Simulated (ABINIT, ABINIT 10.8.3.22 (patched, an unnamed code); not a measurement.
# BN (Qingsongite): changed settings of a GW run in ABINIT

What do changed inputs do to GW on BN (Qingsongite)?

Main program and level: ABINIT 10.8.3.22 (patched build); LDA and many-body steps on it, plane waves.

This is a report of a sequence of runs, with most program output left out.

**1. The starting structure**

Symmetry: F-43m, No. 216, cubic system. Conventional cell: a = 3.615 Å, b = 3.615 Å, c = 3.615 Å, α = 90.00°, β = 90.00°, γ = 90.00°. Nearest to B lie 4 N at 1.57 Å. N has 4 B at 1.57 Å nearest. Farther neighbours and most contacts between anions are not listed.

As a file:

```cif
data_structure
_symmetry_space_group_name_H-M 'F-43m'
_symmetry_Int_Tables_number 216
_cell_length_a 3.6150
_cell_length_b 3.6150
_cell_length_c 3.6150
_cell_angle_alpha 90.000
_cell_angle_beta 90.000
_cell_angle_gamma 90.000
_cell_volume 47.24
loop_
_atom_site_label
_atom_site_type_symbol
_atom_site_symmetry_multiplicity
_atom_site_Wyckoff_symbol
_atom_site_fract_x
_atom_site_fract_y
_atom_site_fract_z
_atom_site_occupancy
B1 B 4 a 0.00000 0.00000 0.00000 1
N1 N 4 d 0.25000 0.25000 0.75000 1
```

The cell and positions come from the Crystallography Open Database and are kept as given unless a step says otherwise.

**2. Screening, 6×6×6 mesh, 34 bands, screening to 141.5 eV**

This step: ABINIT 10.8.3.22 (patched build); RPA screening on LDA, plane waves, norm-conserving pseudopotentials.

The RPA dielectric matrix is built and inverted for each q.

Contents of run.abi:

```
acell 3*1.0 Angstrom
rprim 
  -0.000000000000 1.807500000000 1.807500000000
  1.807500000000 0.000000000000 1.807500000000
  1.807500000000 1.807500000000 -0.000000000000
ntypat 2
znucl 5 7
natom 2
typat 1 2
xred 
  0.000000000000 0.000000000000 0.000000000000
  0.250000000000 0.250000000000 0.250000000000
pp_dirpath "pseudos"
pseudos "B.upf, N.upf"
ecut 36
ngkpt 6 6 6
nshiftk 1
shiftk 0 0 0
kptopt 1
chksymbreak 0
istwfk *1
occopt 1
irdwfk 1
optdriver 3
nband 34
ecuteps 5.2
inclvkb 2
awtr 1
symchi 1
indata_prefix "in"
outdata_prefix "out"
tmpdata_prefix "tmp"
```

Started as:

```
> abinit run.abi > log
```

Wall time 14 s (1 MPI rank of Arm Neoverse V1, shared host); peak memory 0.11 GiB.

Numbers from this step:

| Quantity | Value |
| --- | --- |
| ε∞ with local fields, on this mesh, along the program's q direction | 4.443 |
| the same without local fields | 4.788 |
| plasma frequency | 30.56 eV |
| plane waves in the screening matrix | 59 |

Local fields lower ε∞ by 7 %. On a Γ-centred mesh this coarse the value itself is usually too large, while a short band sum pulls it down.

**3. Base**

The self-energy is evaluated for the states that the input lists, and the levels follow from it, in one-shot runs by the linearised quasiparticle equation.

This step: G0W0 on LDA, plane waves, norm-conserving pseudopotentials.

Edit run.abi of step 2 so:

```diff
@@ -23,8 +23,17 @@
 irdwfk 1
-optdriver 3
+optdriver 4
 nband 34
+gwcalctyp 0
+ecutsigx 36
+symsigma 1
+nkptgw 2
+kptgw 
+  0.0000000000 0.0000000000 0.0000000000
+  0.5000000000 0.5000000000 0.0000000000
+bdgw 
+  2 7
+  3 6
 ecuteps 5.2
-inclvkb 2
-awtr 1
-symchi 1
+irdscr 1
+ppmodel 1
 indata_prefix "in"
```

Started as:

```
> abinit run.abi > log
```

Wall time 3.3 s (1 MPI rank); peak memory 0.11 GiB.

This step gave:

* G0W0 gap on the points computed: 6.096 eV
* starting gap on the mesh: 4.420 eV
* k of the valence top: 0, 0, 0
* k of the conduction bottom: 0.5, 0.5, 0
* Z at the valence top: 0.829
* Z at the conduction bottom: 0.854
* least direct G0W0 gap on the computed points: 10.88 eV

The gap on the mesh goes from 4.42 eV to 6.10 eV, a correction of +1.68 eV.

**4. A keyword of another program**

Edit run.abi of step 3 so:

```diff
@@ -38,2 +38,3 @@
 ppmodel 1
+ecut_chi 100
 indata_prefix "in"
```

Started as:

```
> abinit run.abi > log
```

Elapsed: 0.18 s, on 1 MPI rank; peak memory 0.05 GiB.

The run stopped with an error after 0.18 s.

The program's words: Found token: `ECUT_CHI` in the input file. This name is not one of the registered input variable names (see Action: check your input file. Perhaps you mistyped the input variable, or specified "img", although this was not permitted for this input variable.

The fault put into this input: a keyword of another program.

**5. The runs together**

Times are wall times on 1 MPI rank of Arm Neoverse V1, shared host, good to a factor of about two. A run's time includes the screening step that it read.

```tsv
run	mesh	bands	screening cutoff (eV)	DFT gap (eV)	gap on the mesh (eV)	direct (eV)	ε∞ used	time
base	6×6×6	34	141.5	4.420	6.096	10.880	4.44	17 s
```

**6. Results**

| Item | Value |
| --- | --- |
| base | 6.096 eV |
| known limits | not at the basis limit; coarse k mesh |

In words: Bands and cutoff are finite, so the gap is not at the basis limit. The miss can reach some tenths of an eV and take either sign; the mesh is an error of its own. In the G0W0 run levels were corrected at 2 k points alone, so a gap called «on the mesh» is the least over those, and an edge elsewhere would be missed. The 6×6×6 mesh is coarse for this cell, which bears on the long-range parts of exchange and screening.

[Paths, hosts, dates, memory and timing lines, banners, echoed tables and standing remarks are left out of the program output.]

[Logs are printed without paths, hosts, clocks, repeated set-up lines and the standing remarks that a program may print on its own settings, such as how far it seeks lower states.]

[Runs of the session that timed out or met a known fault of the program may be left out.]

[Hosts, paths, dates, database ids (printed as entryN), source tags and the programs' standing remarks are cut or masked in the printed files.]

[G0W0 gaps are taken among the corrected bands and points alone; a level outside them can change the order at an edge.]

[Where the unnamed code stands beside ABINIT at settings called matched, ABINIT's density can come from a denser mesh and the files from another edition; pairs whose starting gaps differed by over 0.03 eV were left out, so agreement reads better than it is.]
